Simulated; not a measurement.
# Bi2Te3 (Tellurobismuthite): convergence and level of theory in optics

How far do the settings move the optical read-outs of Bi2Te3 (Tellurobismuthite)?

Method: DFT, PBE, plane-wave PAW, default files, scalar-relativistic, independent-particle optical response without local fields.

## 1. Set-up

The structure is trigonal, space group R-3m (No. 166). Conventional cell: a = 4.386 Å, b = 4.386 Å, c = 30.497 Å, α = 90.00°, β = 90.00°, γ = 120.00°. Bi has 6 Te at 3.07 to 3.25 Å nearest. Nearest to Te lie 3 Bi at 3.07 Å. Nearest to Te lie 6 Bi at 3.25 Å. Farther neighbours and most contacts between anions are not listed.

## 2. Spectrum

The spectrum is a sum over vertical transitions between filled and empty bands at the fixed density, so many empty bands are needed.

File input.yaml:

```yaml
crystal:
  lattice:
    - [2.193, 1.2661291403, 10.1656666667]
    - [-2.193, 1.2661291403, 10.1656666667]
    - [0.0, -2.5322582807, 10.1656666667]
  atoms:
    - { symbol: Bi, position: [0.6, 0.6, 0.6] }
    - { symbol: Bi, position: [0.4, 0.4, 0.4] }
    - { symbol: Te, position: [0.7905, 0.7905, 0.7905] }
    - { symbol: Te, position: [0.2095, 0.2095, 0.2095] }
    - { symbol: Te, position: [0.0, 0.0, 0.0] }
kpoints:
  mp_grid: { grid: [6, 6, 6] }
scf:
  occupations: { method: gaussian, width: 0.02 }
hamiltonian:
  xc: pbe
  pseudopotentials: { kind: paw }
output:
  optics:
    e_range: [0, 20]
    de: 0.05
    sigma: 0.1
    nscf_kmesh: { grid: [8, 8, 8] }
    bands: { spectra_wanted_up_to: 20 }
```

On the command line:

```bash
$ dft run input.yaml --threads 4 --pin off --max-ram 8192MiB --backend cpu --events-out ev --progress --plain --runs-dir out
```

Numbers of over 12 decimals in the logs are rounded to 6 here.

Output:

```text
[...]
Crystal: 5 atoms, lattice volume = 169.357 Å³
Basis set: ecut = 420 eV, 3345 PW (Γ), FFT grids on a1−a3, a2−a3, a3
Bands: 47, of which v1, the nominal top of the filled ones, is band 39 counted from 1 (38 counted from 0)
[...]
Space group: R-3m (ITA 166), of the structure as read, at distance tolerance 5.5e-5 Å
k-points: 32 of 216
[...]
preconditioner: auto → Resta (q_TF=auto, 2.398 Å⁻¹)  ε∞=4.2  [insulator: Δε(μ)=0.295 eV  Ē_g=8.425 eV  σ=0.020 eV  W_gap=1.00  n_scr=42 (ndim 8)  ℏωp=15.1 eV  f_vac=0.015  D(μ)=0.00/eV (n_scr^D=0)  ε∞_Penn≈4.2]
[...]
SCF 1 converged in 10 iterations: F = -45734.108693 eV  dr2 = 5.80e-12
[...]
SCF converged after 10 iterations
Free energy (F): -45734.108693 eV
[...]
Fermi energy:    9.463599 eV
[...]
(head of the table of spectra)
# eps_inf(xx yy zz) = 43.141535 43.141535 41.019906
# eps_inf_bands = all
# eps_inf_summed_bands(xx yy zz) = 43.075027 43.075027 40.954013
# eps_inf_completed(xx yy zz) = 43.141535 43.141535 41.019906
# k_sum = mesh_cells
# eps2_relative_error = 0.0035
# eps_inf_relative_error = 0.0037
# f_sum_n_eff(xx yy zz) = 59.723306 59.723306 59.859470 of n_electrons = 78.000000
# f_sum_n_eff_momentum_only(xx yy zz) = 31.034925 31.034925 31.101768
# n_bands = 118
# n_bands_set_by = photon_energy
# valid_up_to_ev = 26.942423
# evaluated_top_ev = 65.250000
# all_electron_strengths = true
# band_completion = completed
# lanczos_steps = 7
# wanted_up_to_ev = 20.000000
# change_inside_cells = 0.0010 (estimated)
```

Elapsed: 14 min, on 4 threads of Arm Neoverse V1, shared host; peak memory 3.1 GiB; 49 min of CPU time.

Read-outs, printed or worked out from the files:

```
electronic dielectric constant ε∞, mean over x, y and z (by symmetry where fewer were run)                                                          : 42.43
absorption onset, first axis (α over 10⁴ cm⁻¹, or the direct gap if that lies higher)                                                               : 0.5833 eV
main peak of Im epsilon, first axis                                                                                                                 : 1.598 eV
centre of weight of the strongest loss peak in the window                                                                                           : 16.14 eV
photocurrent from vertical transitions in a film 500 nm thick on a perfect mirror (two passes), AM1.5G, no front reflection, all carriers collected : 64.20 mA/cm²
least direct gap on the mesh                                                                                                                        : 0.2919 eV
bands summed                                                                                                                                        : 118
spectra valid up to                                                                                                                                 : 26.94 eV
program's estimate of the k-sum error in Im epsilon                                                                                                 : 0.35 %
electrons in the f-sum                                                                                                                              : 59.72
```

The Im ε has structure finer than the step of the table below, so its rows give means over 0.5 eV, whole bins alone (the curve runs from 0 to 20 eV). Peaks (eV: height): E ∥ x or y 1.60: 105; E ∥ z 1.80: 121.

Im ε against photon energy; means over each step:

| photon energy (eV) | E ∥ x or y | E ∥ z |
| --- | --- | --- |
| 0.5 | 2.07 | 1.57 |
| 1.0 | 24.9 | 15.0 |
| 1.5 | 89.1 | 70.3 |
| 2.0 | 52.3 | 80.9 |
| 2.5 | 18.1 | 24.5 |
| 3.0 | 8.43 | 10.4 |
| 3.5 | 4.68 | 5.27 |
| 4.0 | 2.91 | 2.87 |
| 4.5 | 2.55 | 1.81 |
| 5.0 | 2.31 | 1.20 |
| 5.5 | 2.39 | 1.00 |
| 6.0 | 3.50 | 2.07 |
| 6.5 | 7.45 | 4.57 |
| 7.0 | 5.42 | 5.74 |
| 7.5 | 4.28 | 5.22 |
| 8.0 | 2.99 | 3.28 |
| 8.5 | 2.28 | 2.37 |
| 9.0 | 1.79 | 1.82 |
| 9.5 | 1.45 | 1.39 |
| 10.0 | 1.30 | 1.18 |
| 10.5 | 1.22 | 1.11 |
| 11.0 | 1.03 | 0.993 |
| 11.5 | 0.898 | 0.865 |
| 12.0 | 0.777 | 0.783 |
| 12.5 | 0.782 | 0.736 |
| 13.0 | 0.760 | 0.716 |
| 13.5 | 0.758 | 0.726 |
| 14.0 | 0.629 | 0.589 |
| 14.5 | 0.627 | 0.609 |
| 15.0 | 0.628 | 0.569 |
| 15.5 | 0.416 | 0.412 |
| 16.0 | 0.239 | 0.244 |
| 16.5 | 0.221 | 0.229 |
| 17.0 | 0.249 | 0.231 |
| 17.5 | 0.233 | 0.210 |
| 18.0 | 0.199 | 0.182 |
| 18.5 | 0.174 | 0.164 |
| 19.0 | 0.163 | 0.145 |
| 19.5 | 0.150 | 0.130 |

## 3. Functional r2SCAN

r2SCAN is a meta-GGA; through the kinetic-energy density it tends to open gaps somewhat over a GGA.

This step: DFT, r2SCAN, plane-wave PAW, default files, scalar-relativistic, independent-particle optical response without local fields.

Edit input.yaml of step 2 so:

```diff
@@ -16,3 +16,3 @@
 hamiltonian:
-  xc: pbe
+  xc: r2scan
   pseudopotentials: { kind: paw }
```

Output:

```text
[...]
Crystal: 5 atoms, lattice volume = 169.357 Å³
Basis set: ecut = 500 eV, 4261 PW (Γ), FFT grids on a1−a3, a2−a3, a3, exchange–correlation on 128×128×320 points (64 copies of the dense FFT grid, shifted against one another)
Bands: 47, of which v1, the nominal top of the filled ones, is band 39 counted from 1 (38 counted from 0)
[...]
k-points: 32 of 216
[...]
SCF 1 converged in 11 iterations: F = -45807.851037 eV  dr2 = 2.05e-12
[...]
SCF converged after 11 iterations
Free energy (F): -45807.851037 eV
[...]
Fermi energy:    9.486090 eV
[...]
(head of the table of spectra)
# eps_inf(xx yy zz) = 34.690319 34.690319 32.862094
# eps_inf_bands = all
# eps_inf_summed_bands(xx yy zz) = 34.627702 34.627702 32.800120
# eps_inf_completed(xx yy zz) = 34.690319 34.690319 32.862094
# k_sum = mesh_cells
# eps2_relative_error = 0.0095
# eps_inf_relative_error = 0.0037
# f_sum_n_eff(xx yy zz) = 62.818973 62.818973 62.979161 of n_electrons = 78.000000
# f_sum_n_eff_momentum_only(xx yy zz) = 29.640722 29.640722 29.704422
# n_bands = 118
# n_bands_set_by = photon_energy
# valid_up_to_ev = 28.187551
# evaluated_top_ev = 67.450000
# all_electron_strengths = true
# band_completion = completed
# lanczos_steps = 8
# wanted_up_to_ev = 20.000000
# change_inside_cells = 0.0009 (estimated)
```

Run time: 7.5 min. Hardware: 4 threads; peak memory 3.6 GiB.

This step gave:

```
electronic dielectric constant ε∞, mean over x, y and z (by symmetry where fewer were run)                                                          : 34.08
absorption onset, first axis (α over 10⁴ cm⁻¹, or the direct gap if that lies higher)                                                               : 0.7110 eV
main peak of Im epsilon, first axis                                                                                                                 : 1.842 eV
centre of weight of the strongest loss peak in the window                                                                                           : 16.82 eV
photocurrent from vertical transitions in a film 500 nm thick on a perfect mirror (two passes), AM1.5G, no front reflection, all carriers collected : 59.96 mA/cm²
least direct gap on the mesh                                                                                                                        : 0.5195 eV
spectra valid up to                                                                                                                                 : 28.19 eV
program's estimate of the k-sum error in Im epsilon                                                                                                 : 0.95 %
electrons in the f-sum                                                                                                                              : 62.82
```

The runs together, line E ∥ x or y. Table of Im ε, E ∥ x or y by photon energy; read off at these points:

| photon energy (eV) | base run | functional r2SCAN |
| --- | --- | --- |
| 0.00 | 0 | 0 |
| 0.50 | 0.994 | 0.0295 |
| 1.00 | 23.0 | 12.4 |
| 1.50 | 98.9 | 48.4 |
| 1.60 | 105 | 64.4 |
| 1.85 | 70.7 | 87.9 |
| 2.00 | 48.9 | 74.9 |
| 2.50 | 17.3 | 26.2 |
| 3.00 | 8.29 | 11.5 |
| 3.50 | 4.64 | 6.09 |
| 4.00 | 2.91 | 3.50 |
| 4.50 | 2.54 | 2.46 |
| 5.00 | 2.25 | 2.44 |
| 5.50 | 2.33 | 2.08 |
| 6.00 | 3.09 | 2.36 |
| 6.50 | 8.02 | 3.04 |
| 7.00 | 5.34 | 6.80 |
| 7.50 | 4.56 | 5.02 |
| 8.00 | 2.93 | 4.26 |
| 8.50 | 2.26 | 2.90 |
| 9.00 | 1.79 | 2.28 |
| 9.50 | 1.45 | 1.84 |
| 10.00 | 1.30 | 1.48 |
| 10.50 | 1.25 | 1.34 |
| 11.00 | 1.04 | 1.28 |
| 11.50 | 0.904 | 1.05 |
| 12.00 | 0.761 | 0.917 |
| 12.50 | 0.779 | 0.781 |
| 13.00 | 0.752 | 0.785 |
| 13.50 | 0.776 | 0.749 |
| 14.00 | 0.608 | 0.775 |
| 14.50 | 0.628 | 0.649 |
| 15.00 | 0.632 | 0.654 |
| 15.50 | 0.397 | 0.612 |
| 16.00 | 0.236 | 0.559 |
| 16.50 | 0.219 | 0.262 |
| 17.00 | 0.255 | 0.230 |
| 17.50 | 0.234 | 0.226 |
| 18.00 | 0.197 | 0.237 |
| 18.50 | 0.173 | 0.215 |
| 19.00 | 0.164 | 0.187 |
| 19.50 | 0.150 | 0.164 |
| 20.00 | 0.135 | 0.158 |

ε∞ goes from 42.4 to 34.1, the least direct gap goes from 0.292 to 0.519 eV, the onset goes from 0.583 to 0.711 eV and the main peak goes from 1.60 to 1.84 eV, in 54 % of the base run's time.

## 4. Functional LDA

The cell stays as it is, so only the potential changes with the functional.

This step: DFT, LDA, plane-wave PAW, default files, scalar-relativistic, independent-particle optical response without local fields.

Edit input.yaml of step 3 so:

```diff
@@ -16,3 +16,3 @@
 hamiltonian:
-  xc: r2scan
+  xc: lda
   pseudopotentials: { kind: paw }
```

Output:

```text
[...]
Crystal: 5 atoms, lattice volume = 169.357 Å³
Basis set: ecut = 420 eV, 3345 PW (Γ), FFT grids on a1−a3, a2−a3, a3
Bands: 47, of which v1, the nominal top of the filled ones, is band 39 counted from 1 (38 counted from 0)
[...]
k-points: 32 of 216
[...]
SCF 1 converged in 11 iterations: F = -44654.359523 eV  dr2 = 8.17e-13
[...]
SCF converged after 11 iterations
Free energy (F): -44654.359523 eV
[...]
Fermi energy:    9.078695 eV
[...]
(head of the table of spectra)
# eps_inf(xx yy zz) = 47.374095 47.374095 44.888624
# eps_inf_bands = all
# eps_inf_summed_bands(xx yy zz) = 47.307427 47.307427 44.822614
# eps_inf_completed(xx yy zz) = 47.374095 47.374095 44.888624
# k_sum = mesh_cells
# eps2_relative_error = 0.0037
# eps_inf_relative_error = 0.0037
# f_sum_n_eff(xx yy zz) = 59.927812 59.927812 60.077320 of n_electrons = 78.000000
# f_sum_n_eff_momentum_only(xx yy zz) = 31.051862 31.051862 31.123005
# n_bands = 118
# n_bands_set_by = photon_energy
# valid_up_to_ev = 26.893314
# evaluated_top_ev = 65.100000
# all_electron_strengths = true
# band_completion = completed
# lanczos_steps = 7
# wanted_up_to_ev = 20.000000
# change_inside_cells = 0.0009 (estimated)
```

Elapsed: 14 min, on 4 threads; peak memory 3 GiB; 49 min of CPU time.

This step gave:

| Property | Result |
| --- | --- |
| electronic dielectric constant ε∞, mean over x, y and z (by symmetry where fewer were run) | 46.55 |
| absorption onset, first axis (α over 10⁴ cm⁻¹, or the direct gap if that lies higher) | 0.5225 eV |
| main peak of Im epsilon, first axis | 1.523 eV |
| centre of weight of the strongest loss peak in the window | 16.14 eV |
| photocurrent from vertical transitions in a film 500 nm thick on a perfect mirror (two passes), AM1.5G, no front reflection, all carriers collected | 65.62 mA/cm² |
| least direct gap on the mesh | 0.2104 eV |
| spectra valid up to | 26.89 eV |
| program's estimate of the k-sum error in Im epsilon | 0.37 % |
| electrons in the f-sum | 59.93 |

The runs together, line E ∥ x or y. Im ε, E ∥ x or y against photon energy; read off at these points:

| photon energy (eV) | base run | functional LDA |
| --- | --- | --- |
| 0.00 | 0 | 0 |
| 0.50 | 0.994 | 2.31 |
| 1.00 | 23.0 | 30.2 |
| 1.50 | 98.9 | 109 |
| 1.60 | 105 | 105 |
| 2.00 | 48.9 | 42.7 |
| 2.50 | 17.3 | 15.4 |
| 3.00 | 8.29 | 7.47 |
| 3.50 | 4.64 | 4.36 |
| 4.00 | 2.91 | 2.70 |
| 4.50 | 2.54 | 2.46 |
| 5.00 | 2.25 | 2.12 |
| 5.50 | 2.33 | 2.28 |
| 6.00 | 3.09 | 3.02 |
| 6.50 | 8.02 | 8.29 |
| 7.00 | 5.34 | 5.34 |
| 7.50 | 4.56 | 4.45 |
| 8.00 | 2.93 | 2.90 |
| 8.50 | 2.26 | 2.24 |
| 9.00 | 1.79 | 1.76 |
| 9.50 | 1.45 | 1.43 |
| 10.00 | 1.30 | 1.28 |
| 10.50 | 1.25 | 1.22 |
| 11.00 | 1.04 | 1.04 |
| 11.50 | 0.904 | 0.907 |
| 12.00 | 0.761 | 0.765 |
| 12.50 | 0.779 | 0.779 |
| 13.00 | 0.752 | 0.758 |
| 13.50 | 0.776 | 0.785 |
| 14.00 | 0.608 | 0.628 |
| 14.50 | 0.628 | 0.639 |
| 15.00 | 0.632 | 0.642 |
| 15.50 | 0.397 | 0.418 |
| 16.00 | 0.236 | 0.237 |
| 16.50 | 0.219 | 0.218 |
| 17.00 | 0.255 | 0.255 |
| 17.50 | 0.234 | 0.239 |
| 18.00 | 0.197 | 0.201 |
| 18.50 | 0.173 | 0.178 |
| 19.00 | 0.164 | 0.167 |
| 19.50 | 0.150 | 0.153 |
| 20.00 | 0.135 | 0.137 |

ε∞ goes from 42.4 to 46.5, the least direct gap goes from 0.292 to 0.210 eV, the onset goes from 0.583 to 0.523 eV and the main peak goes from 1.60 to 1.52 eV, at about the same cost.

## 5. Functional PBEsol

Another local or semilocal functional on the same cell shows how much of the result is the choice of functional.

This step: DFT, PBEsol, plane-wave PAW, default files, scalar-relativistic, independent-particle optical response without local fields.

Edit input.yaml of step 4 so:

```diff
@@ -16,3 +16,3 @@
 hamiltonian:
-  xc: lda
+  xc: pbesol
   pseudopotentials: { kind: paw }
```

Output:

```text
[...]
Crystal: 5 atoms, lattice volume = 169.357 Å³
Basis set: ecut = 420 eV, 3345 PW (Γ), FFT grids on a1−a3, a2−a3, a3
Bands: 47, of which v1, the nominal top of the filled ones, is band 39 counted from 1 (38 counted from 0)
[...]
k-points: 32 of 216
[...]
SCF 1 converged in 11 iterations: F = -45189.653055 eV  dr2 = 2.11e-12
[...]
SCF converged after 11 iterations
Free energy (F): -45189.653055 eV
[...]
Fermi energy:    9.273979 eV
[...]
(head of the table of spectra)
# eps_inf(xx yy zz) = 45.594624 45.594624 43.255179
# eps_inf_bands = all
# eps_inf_summed_bands(xx yy zz) = 45.527705 45.527705 43.188901
# eps_inf_completed(xx yy zz) = 45.594624 45.594624 43.255179
# k_sum = mesh_cells
# eps2_relative_error = 0.0036
# eps_inf_relative_error = 0.0037
# f_sum_n_eff(xx yy zz) = 59.670211 59.670211 59.813749 of n_electrons = 78.000000
# f_sum_n_eff_momentum_only(xx yy zz) = 31.036385 31.036385 31.106483
# n_bands = 118
# n_bands_set_by = photon_energy
# valid_up_to_ev = 26.881593
# evaluated_top_ev = 65.150000
# all_electron_strengths = true
# band_completion = completed
# lanczos_steps = 7
# wanted_up_to_ev = 20.000000
# change_inside_cells = 0.0010 (estimated)
```

Elapsed: 15 min, on 4 threads; peak memory 3.1 GiB.

Numbers from this step:

```
electronic dielectric constant ε∞, mean over x, y and z (by symmetry where fewer were run)                                                          : 44.81
absorption onset, first axis (α over 10⁴ cm⁻¹, or the direct gap if that lies higher)                                                               : 0.5465 eV
main peak of Im epsilon, first axis                                                                                                                 : 1.558 eV
centre of weight of the strongest loss peak in the window                                                                                           : 16.12 eV
photocurrent from vertical transitions in a film 500 nm thick on a perfect mirror (two passes), AM1.5G, no front reflection, all carriers collected : 65.14 mA/cm²
least direct gap on the mesh                                                                                                                        : 0.2390 eV
spectra valid up to                                                                                                                                 : 26.88 eV
program's estimate of the k-sum error in Im epsilon                                                                                                 : 0.36 %
electrons in the f-sum                                                                                                                              : 59.67
```

The runs together, line E ∥ x or y. Im ε, E ∥ x or y against photon energy; read off at these points:

| photon energy (eV) | base run | functional PBEsol |
| --- | --- | --- |
| 0.00 | 0 | 0 |
| 0.50 | 0.994 | 1.74 |
| 1.00 | 23.0 | 26.5 |
| 1.50 | 98.9 | 105 |
| 1.60 | 105 | 106 |
| 2.00 | 48.9 | 45.6 |
| 2.50 | 17.3 | 16.3 |
| 3.00 | 8.29 | 7.86 |
| 3.50 | 4.64 | 4.55 |
| 4.00 | 2.91 | 2.85 |
| 4.50 | 2.54 | 2.58 |
| 5.00 | 2.25 | 2.28 |
| 5.50 | 2.33 | 2.48 |
| 6.00 | 3.09 | 3.59 |
| 6.50 | 8.02 | 8.37 |
| 7.00 | 5.34 | 5.05 |
| 7.50 | 4.56 | 4.50 |
| 8.00 | 2.93 | 2.81 |
| 8.50 | 2.26 | 2.18 |
| 9.00 | 1.79 | 1.71 |
| 9.50 | 1.45 | 1.40 |
| 10.00 | 1.30 | 1.27 |
| 10.50 | 1.25 | 1.20 |
| 11.00 | 1.04 | 1.02 |
| 11.50 | 0.904 | 0.885 |
| 12.00 | 0.761 | 0.749 |
| 12.50 | 0.779 | 0.762 |
| 13.00 | 0.752 | 0.743 |
| 13.50 | 0.776 | 0.761 |
| 14.00 | 0.608 | 0.603 |
| 14.50 | 0.628 | 0.616 |
| 15.00 | 0.632 | 0.626 |
| 15.50 | 0.397 | 0.396 |
| 16.00 | 0.236 | 0.231 |
| 16.50 | 0.219 | 0.215 |
| 17.00 | 0.255 | 0.253 |
| 17.50 | 0.234 | 0.233 |
| 18.00 | 0.197 | 0.196 |
| 18.50 | 0.173 | 0.173 |
| 19.00 | 0.164 | 0.163 |
| 19.50 | 0.150 | 0.150 |
| 20.00 | 0.135 | 0.135 |

ε∞ goes from 42.4 to 44.8, the least direct gap goes from 0.292 to 0.239 eV, the onset goes from 0.583 to 0.547 eV and the main peak goes from 1.60 to 1.56 eV, at about the same cost.

[end of part 1 of 2]

[Logs are printed without paths, hosts, clocks, repeated set-up lines and the standing remarks that a program may print on its own settings, such as how far it seeks lower states.]

[Hosts, paths, dates, database ids (printed as entryN), source tags and the programs' standing remarks are cut or masked in the printed files.]
